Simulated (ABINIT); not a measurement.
# MgO (P6_3/mmc): a self-consistent loop beyond G0W0, cycle by cycle, part 2 of 3

Wanted: G0W0 and self-consistent gaps of MgO (P6_3/mmc), with the cost of the cycles.

ABINIT 10.8.3; LDA and many-body steps on it, plane waves. Known limits of the many-body steps: not at the basis limit; coarse k mesh.

So far. Step 5 (evGW0, cycle 1): Against G0W0 in ABINIT (3×3×4 mesh, 227 bands, screening to 244.9 eV, Godby-Needs plasmon pole), the gap moves by +0.511 eV. This first cycle still uses the starting levels; it takes the full correction, at all points of the mesh, and its linearised value is 5.780 eV. Step 6 (evGW0, cycle 2): Against the cycle before, the gap moves by −0.139 eV.

### 7. evGW0, cycle 3

Level of this step: evGW0 on LDA, plane waves, norm-conserving pseudopotentials (ABINIT).

run.abi reads:

```
acell 3*1.0 Angstrom
rprim 
  3.486377862706 0.000000000024 0.000000000000
  -1.743188931373 3.019291796283 0.000000000000
  0.000000000000 0.000000000000 4.178041220000
ntypat 2
znucl 12 8
natom 4
typat 1 1 2 2
xred 
  0.666666666667 0.333333333333 0.750000000000
  0.333333333333 0.666666666667 0.250000000000
  0.666666666667 0.333333333333 0.250000000000
  0.333333333333 0.666666666667 0.750000000000
pp_dirpath "pseudos"
pseudos "Mg.upf, O.upf"
ecut 38
ngkpt 3 3 4
nshiftk 1
shiftk 0 0 0
kptopt 1
chksymbreak 0
istwfk *1
occopt 1
irdwfk 1
optdriver 4
nband 227
gwcalctyp 10
ecutsigx 38
symsigma 1
nkptgw 9
kptgw 
  0.0000000000 0.0000000000 0.0000000000
  0.3333333333 0.0000000000 0.0000000000
  0.3333333333 0.3333333333 0.0000000000
  0.0000000000 0.0000000000 0.2500000000
  0.3333333333 0.0000000000 0.2500000000
  0.3333333333 0.3333333333 0.2500000000
  0.0000000000 0.0000000000 0.5000000000
  0.3333333333 0.0000000000 0.5000000000
  0.3333333333 0.3333333333 0.5000000000
bdgw 
  11 32
  11 32
  11 32
  11 32
  11 32
  11 32
  11 32
  11 32
  11 32
ecuteps 9
irdscr 1
ppmodel 1
irdqps 1
indata_prefix "in"
outdata_prefix "out"
tmpdata_prefix "tmp"
```

Started as:

```sh
$ OMP_NUM_THREADS=1 mpirun -n 8 abinit run.abi > log
```

Output:

```text
.Version 10.8.3 of ABINIT. v10.8.2 released Aug 2026.

 Symmetries : space group P6_3/m m c (#194); Bravais hP (primitive hexag.)
[... echo of the input left out ...]
== DATASET  1 ==================================================================
-   mpi_nproc: 8, omp_nthreads: 1 (-1 if OMP is not activated)

--- !DatasetInfo
iteration_state: {dtset: 1, }
dimensions: {natom: 4, nkpt: 9, mband: 227, nsppol: 1, nspinor: 1, nspden: 1, mpw: 3333, }
cutoff_energies: {ecut:  38.0, pawecutdg:  -1.0, }
[...]
.  kptgw no:  3; Maximum DeltaE = (   0.005  -0.003) for band index: 22
[...]
.  kptgw no:  8; Maximum DeltaE = (   0.004  -0.002) for band index: 21
.  kptgw no:  9; Maximum DeltaE = (   0.019   0.000) for band index: 21

== END DATASET(S) ==============================================================
================================================================================

 -outvars: echo values of variables after computation  --------
           etotal      0.0000000000E+00
            nband         227
             nkpt           9
          spgroup         194
 [... the other variables as echoed above ...]

 Calculation completed.
```

Elapsed: 7.7 min, on 8 MPI ranks of Arm Neoverse V2, shared host; peak memory 3.4 GiB; 62 min of CPU time.

Numbers from this step:

* quasiparticle gap on the mesh: 6.154 eV
* gap of the density functional on the mesh: 3.366 eV
* k of the valence top: 0, 0, 0
* k of the conduction bottom: 0, 0, 0
* least direct quasiparticle gap on the computed points: 6.154 eV

Against the cycle before, the gap moves by +0.002 eV.

### 8. Screening, 3×3×4 mesh, 227 bands, screening to 244.9 eV

This step: RPA screening on LDA, plane waves, norm-conserving pseudopotentials.

run.abi reads:

```
acell 3*1.0 Angstrom
rprim 
  3.486377862706 0.000000000024 0.000000000000
  -1.743188931373 3.019291796283 0.000000000000
  0.000000000000 0.000000000000 4.178041220000
ntypat 2
znucl 12 8
natom 4
typat 1 1 2 2
xred 
  0.666666666667 0.333333333333 0.750000000000
  0.333333333333 0.666666666667 0.250000000000
  0.666666666667 0.333333333333 0.250000000000
  0.333333333333 0.666666666667 0.750000000000
pp_dirpath "pseudos"
pseudos "Mg.upf, O.upf"
ecut 38
ngkpt 3 3 4
nshiftk 1
shiftk 0 0 0
kptopt 1
chksymbreak 0
istwfk *1
occopt 1
irdwfk 1
optdriver 3
nband 227
ecuteps 9
inclvkb 2
awtr 1
symchi 1
gwcalctyp 10
mbpt_sciss 3.131 eV
nqptdm 1
qptdm 
  0 0 0
indata_prefix "in"
outdata_prefix "out"
tmpdata_prefix "tmp"
```

Output:

```text
.Version 10.8.3 of ABINIT. v10.8.2 released Aug 2026.

 Symmetries : space group P6_3/m m c (#194); Bravais hP (primitive hexag.)
[... echo of the input left out ...]
== DATASET  1 ==================================================================
-   mpi_nproc: 8, omp_nthreads: 1 (-1 if OMP is not activated)

--- !DatasetInfo
iteration_state: {dtset: 1, }
dimensions: {natom: 4, nkpt: 9, mband: 227, nsppol: 1, nspinor: 1, nspden: 1, mpw: 3333, }
cutoff_energies: {ecut:  38.0, pawecutdg:  -1.0, }
electrons: {nelect:   3.20000000E+01, charge:   0.00000000E+00, occopt:   1.00000000E+00, tsmear:   1.00000000E-02, }

 SCREENING: Calculation of the susceptibility and dielectric matrices

 Based on a program developped by R.W. Godby, V. Olevano, G. Onida, and L. Reining.
 Incorporated in ABINIT by V. Olevano, G.-M. Rignanese, and M. Torrent.
.Using double precision arithmetic ; gwpc =  8

[... cell and pseudopotentials left out ...]
--------------------------------------------------------------------------------

 ==== K-mesh for the wavefunctions ====
 Number of points in the irreducible wedge :     9
[... list of points left out ...]
 Together with 24 symmetry operations and time-reversal symmetry
 yields    36 points in the full Brillouin Zone.

 ==== Q-mesh for the screening function ====
 Number of points in the irreducible wedge :     9
[... list of points left out ...]
 Together with 24 symmetry operations and time-reversal symmetry
 yields    36 points in the full Brillouin Zone.

 setmesh: FFT mesh size selected  =    24x   24x   36
          total number of points  =        20736

 vcoul_init : cutoff-mode = AUXILIARY_FUNCTION
 q-points for optical limit:   1
     1)      0.000010    0.000020    0.000030

 Dielectric matrix will be calculated only for some
 selected q points provided by the user through the input variables
 nqptdm and qptdm

- screening: taking advantage of time-reversal symmetry
- Maximum band index for partially occupied states nbvw = 16
- Remaining bands to be divided among processors   nbcw = 211
- Number of bands treated by each node ~26

 rdqps: reading QP wavefunctions of the previous step
        looking for file in_QPS
 file not found, 1st iteration initialized with KS eigenelements

 screening : performing a first self-consistency
 update of the energies in W by a scissor operator
 applying a scissor operator of [eV] :   3.131

 Number of electrons calculated from density =   32.0000; Expected =   32.0000
 average of density, n =  0.107820
 r_s =    1.3034
 omega_plasma =   31.6742 [eV]

 calculating chi0 at frequencies [eV] :
  1    0.000000E+00    0.000000E+00
  2    0.000000E+00    3.167424E+01

--------------------------------------------------------------------------------
  q-point number  1        q = ( 0.000000, 0.000000, 0.000000) [r.l.u.]
--------------------------------------------------------------------------------
[... chi0 elements left out ...]
 For q-point:  0.000010 0.000020 0.000030
  dielectric constant =   2.5236
  dielectric constant without local fields =   2.6928

  Average fulfillment of the sum rule on Im[epsilon] for q-point    1 :     81.07  [%]
[... wings left out ...]
== END DATASET(S) ==============================================================
================================================================================

 -outvars: echo values of variables after computation  --------
           etotal      0.0000000000E+00
            nband         227
             nkpt           9
          spgroup         194
 [... the other variables as echoed above ...]

 Calculation completed.
```

It took 8.4 s on 8 MPI ranks; peak memory 1.6 GiB.

Numbers from this step:

* ε∞ with local fields, on this mesh, along the program's q direction: 2.524
* the same without local fields: 2.693
* plasma frequency: 31.67 eV
* plane waves in the screening matrix: 377

This screening uses the functional's bands under a rigid shift, the mean opening of the cycle before.

### 9. Screening, 3×3×4 mesh, 227 bands, screening to 244.9 eV

This step: RPA screening on LDA from quasiparticle energies, plane waves, norm-conserving pseudopotentials.

run.abi: that of step 8 with these lines changed.

```diff
@@ -31,7 +31,14 @@
 symchi 1
+irdqps 1
 gwcalctyp 10
-mbpt_sciss 3.131 eV
-nqptdm 1
+nqptdm 8
 qptdm 
-  0 0 0
+  0.3333333333 0.0000000000 0.0000000000
+  0.3333333333 0.3333333333 0.0000000000
+  0.0000000000 0.0000000000 0.2500000000
+  0.3333333333 0.0000000000 0.2500000000
+  0.3333333333 0.3333333333 0.2500000000
+  0.0000000000 0.0000000000 0.5000000000
+  0.3333333333 0.0000000000 0.5000000000
+  0.3333333333 0.3333333333 0.5000000000
 indata_prefix "in"
```

mrgscr.stdin reads:

```
2
merged
q0_SCR
out_SCR
1
```

Started as:

```sh
$ OMP_NUM_THREADS=1 mpirun -n 8 abinit run.abi > log; mrgscr < mrgscr.stdin
```

Output:

```text
.Version 10.8.3 of ABINIT. v10.8.2 released Aug 2026.

 Symmetries : space group P6_3/m m c (#194); Bravais hP (primitive hexag.)
[... echo of the input left out ...]
== DATASET  1 ==================================================================
-   mpi_nproc: 8, omp_nthreads: 1 (-1 if OMP is not activated)

--- !DatasetInfo
iteration_state: {dtset: 1, }
dimensions: {natom: 4, nkpt: 9, mband: 227, nsppol: 1, nspinor: 1, nspden: 1, mpw: 3333, }
cutoff_energies: {ecut:  38.0, pawecutdg:  -1.0, }
[...]
q-point number  1        q = ( 0.333333, 0.000000, 0.000000) [r.l.u.]
--------------------------------------------------------------------------------
[... chi0 elements left out ...]
  Average fulfillment of the sum rule on Im[epsilon] for q-point    2 :     86.68  [%]

--------------------------------------------------------------------------------
  q-point number  2        q = ( 0.333333, 0.333333, 0.000000) [r.l.u.]
--------------------------------------------------------------------------------
[... chi0 elements left out ...]
  Average fulfillment of the sum rule on Im[epsilon] for q-point    3 :     84.05  [%]

 [... 6 further q-points ...]
```

It took 33 s on 8 MPI ranks; peak memory 1.7 GiB.

This step gave:

* plasma frequency: 31.67 eV
* plane waves in the screening matrix: 377

This screening reads the quasiparticle levels of the cycle before.

### 10. evGW, cycle 1

This step: evGW on LDA, plane waves, norm-conserving pseudopotentials.

run.abi: that of step 9 with these lines changed.

```diff
@@ -25,12 +25,10 @@
 irdwfk 1
-optdriver 3
+optdriver 4
 nband 227
-ecuteps 9
-inclvkb 2
-awtr 1
-symchi 1
-irdqps 1
 gwcalctyp 10
-nqptdm 8
-qptdm 
+ecutsigx 38
+symsigma 1
+nkptgw 9
+kptgw 
+  0.0000000000 0.0000000000 0.0000000000
   0.3333333333 0.0000000000 0.0000000000
@@ -43,2 +41,16 @@
   0.3333333333 0.3333333333 0.5000000000
+bdgw 
+  11 32
+  11 32
+  11 32
+  11 32
+  11 32
+  11 32
+  11 32
+  11 32
+  11 32
+ecuteps 9
+irdscr 1
+ppmodel 1
+irdqps 1
 indata_prefix "in"
```

Started as:

```sh
$ OMP_NUM_THREADS=1 mpirun -n 8 abinit run.abi > log
```

Output:

```text
.Version 10.8.3 of ABINIT. v10.8.2 released Aug 2026.

 Symmetries : space group P6_3/m m c (#194); Bravais hP (primitive hexag.)
[... echo of the input left out ...]
== DATASET  1 ==================================================================
-   mpi_nproc: 8, omp_nthreads: 1 (-1 if OMP is not activated)

--- !DatasetInfo
iteration_state: {dtset: 1, }
dimensions: {natom: 4, nkpt: 9, mband: 227, nsppol: 1, nspinor: 1, nspden: 1, mpw: 3333, }
cutoff_energies: {ecut:  38.0, pawecutdg:  -1.0, }
[...]
.  kptgw no:  3; Maximum DeltaE = (   0.299   0.000) for band index: 20
[...]
.  kptgw no:  8; Maximum DeltaE = (   0.346  -0.000) for band index: 21
.  kptgw no:  9; Maximum DeltaE = (   0.303   0.000) for band index: 19

== END DATASET(S) ==============================================================
================================================================================

 -outvars: echo values of variables after computation  --------
           etotal      0.0000000000E+00
            nband         227
             nkpt           9
          spgroup         194
 [... the other variables as echoed above ...]

 Calculation completed.
```

It took 7.8 min on 8 MPI ranks; peak memory 3.4 GiB.

This step gave:

```yaml
quasiparticle_gap_on_the_mesh: 6.816 eV
gap_of_the_density_functional_on_the_mesh: 3.366 eV
k_of_the_valence_top: 0, 0, 0
k_of_the_conduction_bottom: 0, 0, 0
least_direct_quasiparticle_gap_on_the_computed_points: 6.816 eV
```

Against G0W0 in ABINIT (3×3×4 mesh, 227 bands, screening to 244.9 eV, Godby-Needs plasmon pole), the gap moves by +1.036 eV.

### 11. Screening, 3×3×4 mesh, 227 bands, screening to 244.9 eV

This step: RPA screening on LDA, plane waves, norm-conserving pseudopotentials.

run.abi reads:

```
acell 3*1.0 Angstrom
rprim 
  3.486377862706 0.000000000024 0.000000000000
  -1.743188931373 3.019291796283 0.000000000000
  0.000000000000 0.000000000000 4.178041220000
ntypat 2
znucl 12 8
natom 4
typat 1 1 2 2
xred 
  0.666666666667 0.333333333333 0.750000000000
  0.333333333333 0.666666666667 0.250000000000
  0.666666666667 0.333333333333 0.250000000000
  0.333333333333 0.666666666667 0.750000000000
pp_dirpath "pseudos"
pseudos "Mg.upf, O.upf"
ecut 38
ngkpt 3 3 4
nshiftk 1
shiftk 0 0 0
kptopt 1
chksymbreak 0
istwfk *1
occopt 1
irdwfk 1
optdriver 3
nband 227
ecuteps 9
inclvkb 2
awtr 1
symchi 1
gwcalctyp 10
mbpt_sciss 3.842 eV
nqptdm 1
qptdm 
  0 0 0
indata_prefix "in"
outdata_prefix "out"
tmpdata_prefix "tmp"
```

Output:

```text
.Version 10.8.3 of ABINIT. v10.8.2 released Aug 2026.

 Symmetries : space group P6_3/m m c (#194); Bravais hP (primitive hexag.)
[... echo of the input left out ...]
== DATASET  1 ==================================================================
-   mpi_nproc: 8, omp_nthreads: 1 (-1 if OMP is not activated)

--- !DatasetInfo
iteration_state: {dtset: 1, }
dimensions: {natom: 4, nkpt: 9, mband: 227, nsppol: 1, nspinor: 1, nspden: 1, mpw: 3333, }
cutoff_energies: {ecut:  38.0, pawecutdg:  -1.0, }
[...]
[... chi0 elements left out ...]
 For q-point:  0.000010 0.000020 0.000030
  dielectric constant =   2.4514
  dielectric constant without local fields =   2.6090

  Average fulfillment of the sum rule on Im[epsilon] for q-point    1 :     82.00  [%]
[... wings left out ...]
== END DATASET(S) ==============================================================
================================================================================

 -outvars: echo values of variables after computation  --------
           etotal      0.0000000000E+00
            nband         227
             nkpt           9
          spgroup         194
 [... the other variables as echoed above ...]

 Calculation completed.
```

Wall time 8.4 s (8 MPI ranks); peak memory 1.5 GiB; 66 s of CPU time.

This step gave:

| Item | Value |
| --- | --- |
| ε∞ with local fields, on this mesh, along the program's q direction | 2.451 |
| the same without local fields | 2.609 |
| plasma frequency | 31.67 eV |
| plane waves in the screening matrix | 377 |

This screening uses the functional's bands under a rigid shift, the mean opening of the cycle before.

### 12. Screening, 3×3×4 mesh, 227 bands, screening to 244.9 eV

This step: RPA screening on LDA from quasiparticle energies, plane waves, norm-conserving pseudopotentials.

run.abi: that of step 11 with these lines changed.

```diff
@@ -31,7 +31,14 @@
 symchi 1
+irdqps 1
 gwcalctyp 10
-mbpt_sciss 3.842 eV
-nqptdm 1
+nqptdm 8
 qptdm 
-  0 0 0
+  0.3333333333 0.0000000000 0.0000000000
+  0.3333333333 0.3333333333 0.0000000000
+  0.0000000000 0.0000000000 0.2500000000
+  0.3333333333 0.0000000000 0.2500000000
+  0.3333333333 0.3333333333 0.2500000000
+  0.0000000000 0.0000000000 0.5000000000
+  0.3333333333 0.0000000000 0.5000000000
+  0.3333333333 0.3333333333 0.5000000000
 indata_prefix "in"
```

mrgscr.stdin is that of step 9.

Started as:

```sh
$ OMP_NUM_THREADS=1 mpirun -n 8 abinit run.abi > log; mrgscr < mrgscr.stdin
```

Output:

```text
.Version 10.8.3 of ABINIT. v10.8.2 released Aug 2026.

 Symmetries : space group P6_3/m m c (#194); Bravais hP (primitive hexag.)
[... echo of the input left out ...]
== DATASET  1 ==================================================================
-   mpi_nproc: 8, omp_nthreads: 1 (-1 if OMP is not activated)

--- !DatasetInfo
iteration_state: {dtset: 1, }
dimensions: {natom: 4, nkpt: 9, mband: 227, nsppol: 1, nspinor: 1, nspden: 1, mpw: 3333, }
cutoff_energies: {ecut:  38.0, pawecutdg:  -1.0, }
[...]
q-point number  1        q = ( 0.333333, 0.000000, 0.000000) [r.l.u.]
--------------------------------------------------------------------------------
[... chi0 elements left out ...]
  Average fulfillment of the sum rule on Im[epsilon] for q-point    2 :     87.70  [%]

--------------------------------------------------------------------------------
  q-point number  2        q = ( 0.333333, 0.333333, 0.000000) [r.l.u.]
--------------------------------------------------------------------------------
[... chi0 elements left out ...]
  Average fulfillment of the sum rule on Im[epsilon] for q-point    3 :     84.87  [%]

 [... 6 further q-points ...]
```

Run time: 34 s. Hardware: 8 MPI ranks; peak memory 1.7 GiB; 4.5 min of CPU time.

Numbers from this step:

| Quantity | Value |
| --- | --- |
| plasma frequency | 31.67 eV |
| plane waves in the screening matrix | 377 |

This screening reads the quasiparticle levels of the cycle before.

### 13. evGW, cycle 2

This step: evGW on LDA, plane waves, norm-conserving pseudopotentials.

run.abi: that of step 12 with these lines changed.

```diff
@@ -25,12 +25,10 @@
 irdwfk 1
-optdriver 3
+optdriver 4
 nband 227
-ecuteps 9
-inclvkb 2
-awtr 1
-symchi 1
-irdqps 1
 gwcalctyp 10
-nqptdm 8
-qptdm 
+ecutsigx 38
+symsigma 1
+nkptgw 9
+kptgw 
+  0.0000000000 0.0000000000 0.0000000000
   0.3333333333 0.0000000000 0.0000000000
@@ -43,2 +41,16 @@
   0.3333333333 0.3333333333 0.5000000000
+bdgw 
+  11 32
+  11 32
+  11 32
+  11 32
+  11 32
+  11 32
+  11 32
+  11 32
+  11 32
+ecuteps 9
+irdscr 1
+ppmodel 1
+irdqps 1
 indata_prefix "in"
```

Started as:

```sh
$ OMP_NUM_THREADS=1 mpirun -n 8 abinit run.abi > log
```

Output:

```text
.Version 10.8.3 of ABINIT. v10.8.2 released Aug 2026.

 Symmetries : space group P6_3/m m c (#194); Bravais hP (primitive hexag.)
[... echo of the input left out ...]
== DATASET  1 ==================================================================
-   mpi_nproc: 8, omp_nthreads: 1 (-1 if OMP is not activated)

--- !DatasetInfo
iteration_state: {dtset: 1, }
dimensions: {natom: 4, nkpt: 9, mband: 227, nsppol: 1, nspinor: 1, nspden: 1, mpw: 3333, }
cutoff_energies: {ecut:  38.0, pawecutdg:  -1.0, }
[...]
.  kptgw no:  3; Maximum DeltaE = (   0.048  -0.000) for band index: 18
[...]
.  kptgw no:  8; Maximum DeltaE = (  -0.048   0.000) for band index: 15
.  kptgw no:  9; Maximum DeltaE = (  -0.051  -0.000) for band index: 13

== END DATASET(S) ==============================================================
================================================================================

 -outvars: echo values of variables after computation  --------
           etotal      0.0000000000E+00
            nband         227
             nkpt           9
          spgroup         194
 [... the other variables as echoed above ...]

 Calculation completed.
```

Elapsed: 7.7 min, on 8 MPI ranks; peak memory 3.4 GiB; 62 min of CPU time.

This step gave:

```
quasiparticle gap on the mesh                         : 6.909 eV
gap of the density functional on the mesh             : 3.366 eV
k of the valence top                                  : 0, 0, 0
k of the conduction bottom                            : 0, 0, 0
least direct quasiparticle gap on the computed points : 6.909 eV
```

Against the cycle before, the gap moves by +0.093 eV.

(Continued in part 3 of 3.)

[Paths, hosts, dates, memory and timing lines, banners, echoed tables and standing remarks are left out of the program output.]

[Logs are printed without paths, hosts, clocks, repeated set-up lines and the standing remarks that a program may print on its own settings, such as how far it seeks lower states.]

[Runs of the session that timed out or met a known fault of the program may be left out.]

[Hosts, paths, dates, database ids (printed as entryN), source tags and the programs' standing remarks are cut or masked in the printed files.]

[G0W0 gaps are taken among the corrected bands and points alone; a level outside them can change the order at an edge.]

[Where the unnamed code stands beside ABINIT at settings called matched, ABINIT's density can come from a denser mesh and the files from another edition; pairs whose starting gaps differed by over 0.03 eV were left out, so agreement reads better than it is.]
